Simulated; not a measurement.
# ZnO (P6_3mc): Sn_Zn, q = 0, part 2 of 2

Wanted: the geometry of Sn_Zn at charge 0 in ZnO (P6_3mc), and the states that it brings. We take a cell of 72 host atoms with 1 Zn taken out and 1 Sn put in.

Plane-wave PAW DFT, r2SCAN; relaxation and single points of a defect supercell.

So far: Starting point; Relaxing the atoms, r2SCAN.

### Step 3. Single point

Level of this step: plane-wave PAW DFT, r2SCAN; single point of a neutral defect supercell on the structure relaxed with r2SCAN; PAW set soft_1.

The relaxed structure is kept and the sampling changed to a 2×2×2 shifted mesh. This run also reports how far each state near the gap is spread.

The sampling is now a 2×2×2 shifted mesh.

q0.point/input.yaml

```yaml
crystal:
  checkpoint: "../q0.relax.run"
  host: checkpoint
basis:
  ecutwfc: 500
  xc_grid: 2
hamiltonian:
  xc: r2scan
  pseudopotentials: { kind: paw, paw: { folder: soft_1 } }
kpoints:
  mp_grid: { grid: [2, 2, 2], shift: [0.5, 0.5, 0.5] }
scf:
  occupations: { method: fermi_dirac, width: 0.01 }
  max_iter: 100
output:
  forces: true
  eigenvalues: true
  charged_corrections:
    epsilon: [5.3, 5.3, 5.34]
    static_epsilon: [10.07, 10.07, 10.93]
    defect_position: [0.444444, 0.555556, 0.500209]
  eigenstates: { localisation: true }
  populations: true
  band_densities: [{ bands: [v1, v1] }, { bands: [c1, c1] }]
  write_density: true
  write_potential: true
  volumetric_format: npy
  elf: true
checkpoint:
  read: "../q0.relax.run"
  write: "../q0.point.run"
  compress: false
  write_wavefunctions: false
  write_every: 100000
```

The run is started by

```
$ dft run input.yaml --threads 4 --pin off --max-ram 15073MiB --backend cpu --events-out ev --progress --plain --runs-dir out
```

Numbers of over 12 decimals in the logs are rounded to 6 here.

The log of the run:

```text
[...]
crystal.checkpoint: the structure is that of <dir>, a `relax` run, at its step 9: its result, under r2scan at a charge of 0 e; 72 atoms read, 0 with a starting moment; crystal.structure_sha256 for this input is
[...]
Crystal: 72 atoms, lattice volume = 850.248 Å³
Basis set: ecut = 500 eV, 21561 PW (Γ), exchange–correlation on 144×144×160 points (8 copies of the dense FFT grid, shifted against one another)
Bands: 397, of which v1, the nominal top of the filled ones, is band 325 counted from 1 (324 counted from 0)
Symmetry: 1 space group operations
[...]
k-points: 4 of 8 (time reversal used)
[...]
Stability of the state it starts from, as read at its close in the unpolarized treatment: not read negative (Ritz values of 1 − χ₀K, real part plus size of imaginary part, from 1.0 to 1.1, by its mixing steps under no symmetry)
[...]
SCF iter   8: F=-142928.593101 eV  HF=-142928.593101 eV  |F-HF|=1.08e-8  |Δ(HF+E_count)|=   6.46e-9  Δρ=2.68e-6  dr2=6.21e-8  dr2_τ=3.89e-9  ethr=1.54e-11  ⟨swp⟩=9.0  Hψ=11356  notcnv=0
SCF 1 converged in 8 iterations: F = -142928.593101 eV  dr2 = 6.21e-8
[...]
SCF converged after 8 iterations
Free energy (F): -142928.593101 eV
[...]
Internal energy: -142928.593101 eV  (E = F + TS)
E sigma→0 (E₀):  -142928.593101 eV
Fermi energy:    8.833494 eV
[...]
--- Forces (eV/Å), atoms counted from 1 ---
  atom   1  Zn    -0.01409589    -0.00241784    -0.00186178
  atom   2  Zn     0.00733853    -0.02136595     0.00849605
  [... 3 atoms left out ...]
  atom   6  Zn    -0.01034656    -0.06004147     0.00181099
  [... 4 atoms left out ...]
  atom  11  O      0.11176125     0.05349400     0.08541111
  [... 2 atoms left out ...]
  atom  14  Zn    -0.03477136    -0.00047298     0.00751796
  [... 15 atoms left out ...]
  atom  30  Zn     0.01812026    -0.05160136     0.01272085
  [... 4 atoms left out ...]
  atom  35  O     -0.11917985     0.05863924     0.08011297
  [... 2 atoms left out ...]
  atom  38  Sn     0.00953062     0.00717140    -0.08500882
  [... 1 atom left out ...]
  atom  40  O      0.00516680     0.01200994    -0.12725723
  [... 2 atoms left out ...]
  atom  43  O      0.01225991    -0.12114815     0.08966475
  [... 2 atoms left out ...]
  atom  46  Zn    -0.01618856     0.02134988     0.00768999
  [... 23 atoms left out ...]
  atom  70  Zn     0.04279353     0.02882675     0.00013072
  [... 2 atoms left out ...]
  max |Σ_I F_I| component: 3.39e-2 eV/Å
--- Band table (eV) ---
[...]
[... further k-points left out ...]
--- Löwdin populations: 72 sites ---
  site symbol       q [e]
     0     Zn     10.5167
     1     Zn     10.5162
  [... 3 atoms left out ...]
     5     Zn     10.5233
  [... 4 atoms left out ...]
    10      O      7.1412
  [... 2 atoms left out ...]
    13     Zn     10.5229
  [... 15 atoms left out ...]
    29     Zn     10.5232
  [... 4 atoms left out ...]
    34      O      7.1423
  [... 2 atoms left out ...]
    37     Sn     13.1659
  [... 1 atom left out ...]
    39      O      7.2345
  [... 2 atoms left out ...]
    42      O      7.1413
  [... 2 atoms left out ...]
    45     Zn     10.5229
  [... 23 atoms left out ...]
    69     Zn     10.5234
  [... 2 atoms left out ...]
  spilling = 0.009012 (of n_electrons = 650.000000)
--- Band densities, each state counted as filled ---
  window                                       electrons  max residual (eV)  cut levels
  bands: [v1, v1]                               2.000000             1.1e-9           0
  bands: [c1, c1]                               2.000000             7.0e-5           0
```

Wall time 3.9 min (4 threads of Arm Neoverse V1, shared host); peak memory 7.4 GiB; 15 min of CPU time.

Under r2SCAN at a 2×2×2 shifted mesh the largest force component on this structure is 0.13 eV/Å, so it isn't at rest in these settings.

States next to the filling edge at the first k-point, on the run's own zero (eigenstates.tsv). The participation number counts the atoms that a state is spread over, of 72; bands count from 0.

| spin | band | energy (eV) | occupation | participation | largest share on | share |
| --- | --- | --- | --- | --- | --- | --- |
| both | 319 | 6.697 | 2.00 | 51.9 | O44 | 0.04 |
| both | 320 | 6.753 | 2.00 | 52.8 | O39 | 0.04 |
| both | 321 | 6.767 | 2.00 | 45.7 | O15 | 0.04 |
| both | 322 | 6.857 | 2.00 | 56.5 | O15 | 0.04 |
| both | 323 | 6.975 | 2.00 | 46.0 | O39 | 0.05 |
| both | 324 | 8.170 | 2.00 | 7.9 | Sn38 | 0.24 |
| both | 325 | 9.871 | 0.00 | 66.1 | Sn38 | 0.03 |
| both | 326 | 10.508 | 0.00 | 55.3 | Sn38 | 0.04 |
| both | 327 | 10.729 | 0.00 | 57.2 | Sn38 | 0.04 |
| both | 328 | 11.146 | 0.00 | 57.6 | Zn66 | 0.03 |
| both | 329 | 11.400 | 0.00 | 47.8 | Sn38 | 0.07 |

Under r2SCAN at the first k-point of a 2×2×2 shifted mesh, the highest filled state is spread over 8 of 72 atoms, and the lowest empty one, 1.70 eV above it, is spread over 66 of 72 atoms.

Löwdin populations of the atoms near the centre, and their excess over far atoms of the same element, which can also hold differences between inequivalent host sites (the log counts sites from 0):

| atom | distance from the centre (Å) | electrons | excess |
| --- | --- | --- | --- |
| Sn38 | 0.15 | 13.166 | - |
| O11 | 2.07 | 7.141 | -0.178 |
| O43 | 2.07 | 7.141 | -0.178 |
| O35 | 2.07 | 7.142 | -0.177 |
| O40 | 2.73 | 7.235 | -0.085 |
| Zn6 | 3.24 | 10.523 | 0.006 |
| Zn70 | 3.24 | 10.523 | 0.006 |
| Zn14 | 3.24 | 10.523 | 0.005 |

Smooth density of the highest filled band in the ac plane at fractional y = 0.556, through the centre, with atoms of Zn and O and Sn within 0.45 Å of it.

Ten steps, logarithmic in the rise over the least value, from '_' (-0.24 × 1e-1 Å⁻³) to '@' (6.39 × 1e-1 Å⁻³), each cell a mean:
```
----------------------++**==--------------------------
----------------------====----------------------------
----------------------====----------------------------
--------------------==****++==------------------------
--------------------++%%@@**==------------------------
--------------------==%%@@**--------------------------
--------------------++@@@@##==------------------------
------====------------++++==------------====----------
------------------==============----------------------
----------------==++**++++**++++==--------------------
----------------==++**==--++**++==--------------------
----------------====++::__==++==----------------------
--------------------==========------------------------
----------------------======--------------------------
------------------------------------------------------
------------------------------------------------------
------------------------------------------------------
------------------------------------------------------
------==--------------====--------------====----------
------==--------------====----------------==----------
----------------------====----------------------------
------------------------------------------------------
------------------------==----------------------------
----------------------++++==--------------------------
```
Columns run along a (9.7 Å), rows up along c (10.4 Å). Atoms in or near the plane, at fractional coordinates: Zn at (0.11, 0.00), O at (0.11, 0.19), Zn at (0.11, 0.50), O at (0.11, 0.69), Zn at (0.44, 0.98), O at (0.45, 0.18), Sn at (0.44, 0.51), O at (0.44, 0.76), Zn at (0.78, 0.00), O at (0.78, 0.19), Zn at (0.78, 0.50), O at (0.78, 0.69).

Smooth density of the lowest empty band in the ac plane at fractional y = 0.556, through the centre, with atoms of Zn and O and Sn within 0.45 Å of it.

Ten steps, logarithmic in the rise over the least value, from '_' (-0.11 × 1e-2 Å⁻³) to '@' (7.40 × 1e-2 Å⁻³), each cell a mean:
```
--------::::::::::::::++**--::::::::::::::--------::::
::----------::::::::::----::::::::::::----------::::::
------------::::::::::::--::::::::::::----------::::::
----------------::::--++**==--::::--------------------
----::::::------::::++%%@@##--::--------::::::----====
--::----::::----::::++@@@@##--::------::----::::--==--
::==####==::::::::::==%%@@##--::::::::::++##**--::----
::==####==::::::::::::====--::::::::::::++%%**--::----
::--====::::::::--============----::::::--++==::::----
--::::::::::::--==++**********++----::::::::::--------
----------------==****++==****++==------::------------
----====::--::::--++++::__==++==--::::::--++----------
--------::::::::::--========----::::::::--==----::::::
::--------::::::::::--------::::::::::::--------::::::
----------::::::::::::::::::::::::::::::----------::::
----------::::::::::::::::::::::::::::::::------------
----::::::::--------::::::::::------::::::::::----====
--::----::::--------::::::::::--------::::--::::--==--
::==****--::------::--====--::::----::::==**++--::----
::++####==::------::==####**--::----::--**%%**--::----
::::==++--::------::--++**++::::----::::==++==::::----
--::::::::--------::::::::::::::------::::::::--------
----::::--------------------------------::::----------
----====::----::::--::==++------::::------==----------
```
Columns run along a (9.7 Å), rows up along c (10.4 Å). Atoms in or near the plane, at fractional coordinates: Zn at (0.11, 0.00), O at (0.11, 0.19), Zn at (0.11, 0.50), O at (0.11, 0.69), Zn at (0.44, 0.98), O at (0.45, 0.18), Sn at (0.44, 0.51), O at (0.44, 0.76), Zn at (0.78, 0.00), O at (0.78, 0.19), Zn at (0.78, 0.50), O at (0.78, 0.69).

Valence density in the ac plane at fractional y = 0.556, through the centre, with atoms of Zn and O and Sn within 0.45 Å of it. It is the smooth field of the valence electrons, not physical close to the nuclei.

Values in e/Å³, 13 rows by 16 columns, each cell a mean:
```
 0  6  3  0  0  0  5 14  1  0  0  1  7  2  0  0
 0  0  0  0  0  0  0  0  0  0  0  0  0  0  0  0
 0  0  0  0  0  0  2  4  1  0  0  0  0  0  0  0
 1  3  3  0  0  0  2  4  1  0  0  1  4  2  0  0
 0  3  3  0  0  0  0  0  0  0  0  1  4  1  0  0
 0  2  2  0  0  0  3  4  1  0  0  0  2  1  0  0
 1 14 11  0  0  0  4  8  2  0  0  2 20  4  0  0
 0  1  1  0  0  0  0  1  0  0  0  0  1  0  0  0
 0  0  0  0  0  0  0  0  0  0  0  0  0  0  0  0
 0  1  1  0  0  0  1  1  0  0  0  0  1  1  0  0
 1  5  4  1  0  0  3  6  1  0  0  1  6  3  0  0
 0  1  1  0  0  0  1  1  0  0  0  0  1  1  0  0
 1 12  7  0  0  0  3  7  1  0  0  1 15  4  0  0
```
Columns run along a (9.7 Å), rows up along c (10.4 Å). Atoms in or near the plane, at fractional coordinates: Zn at (0.11, 0.00), O at (0.11, 0.19), Zn at (0.11, 0.50), O at (0.11, 0.69), Zn at (0.44, 0.98), O at (0.45, 0.18), Sn at (0.44, 0.51), O at (0.44, 0.76), Zn at (0.78, 0.00), O at (0.78, 0.19), Zn at (0.78, 0.50), O at (0.78, 0.69).

From the caveats of place-levels on the r2SCAN run of this state at a 2×2×2 shifted mesh, each cut to its opening words:

- charge 0: its displacements don't fall off away from the defect: farther atoms stand 0.04 Å off the host's places

### Step 4. Results

* charge: 0
* total moment: none, the run has no spin polarisation
* energy gained in the first finished relaxation of this state as set up: 1.99 eV, from the randomly displaced start
* largest displacement from the ideal sites: 0.75 Å
* neighbours of Sn38: O 2.13, O 2.13, O 2.13, O 2.57, Zn 3.21, Zn 3.21, Zn 3.21, Zn 3.24, Zn 3.25, Zn 3.25, Zn 3.25, Zn 3.25, Zn 3.26 Å
* move of Sn38 off its site: 0.16 Å
* highest filled state at the first k-point: spread over 8 of 72 atoms
* lowest empty state at the first k-point: 1.70 eV above it, spread over 66 of 72 atoms

What this shows: At charge 0 the cell relaxes by 1.99 eV from its start (a figure that depends in part on that start) in its first finished relaxation; after the last one (r2SCAN) atoms stand up to 0.75 Å from the ideal sites; at the first k-point the highest filled state is spread over 8 of 72 atoms and the lowest empty one lies 1.70 eV above it. place-levels (r2SCAN) holds charge 0 at 0 μB, and puts (+1/0) at 1.64 eV (no change of the lowest state) and (0/−1) at 1.27 eV (with band filling) (no change of the lowest state) above the valence top, with a gap of 1.23 eV. The energy fell by 1.994 eV from the randomly displaced start; against the sites as typed, O40 ends farthest off, by 0.75 Å, once the mean shift is taken out. Limits: r2SCAN makes the gap too small and tends to spread out bound carriers; spin–orbit coupling, which can matter with heavy atoms, is left out; force components of up to 0.13 eV/Å remain in a run at the final settings.

[Logs are printed without paths, hosts, clocks, repeated set-up lines and the standing remarks that a program may print on its own settings, such as how far it seeks lower states.]

[Hosts, paths, dates, database ids (printed as entryN), source tags and the programs' standing remarks are cut or masked in the printed files.]

[A defect's name tells the site on which it was built; relaxed atoms can leave that site.]

[For some hosts the program warned that the k-mesh of the response run may be too coarse for force constants and the static dielectric constant; such warnings are not shown here.]
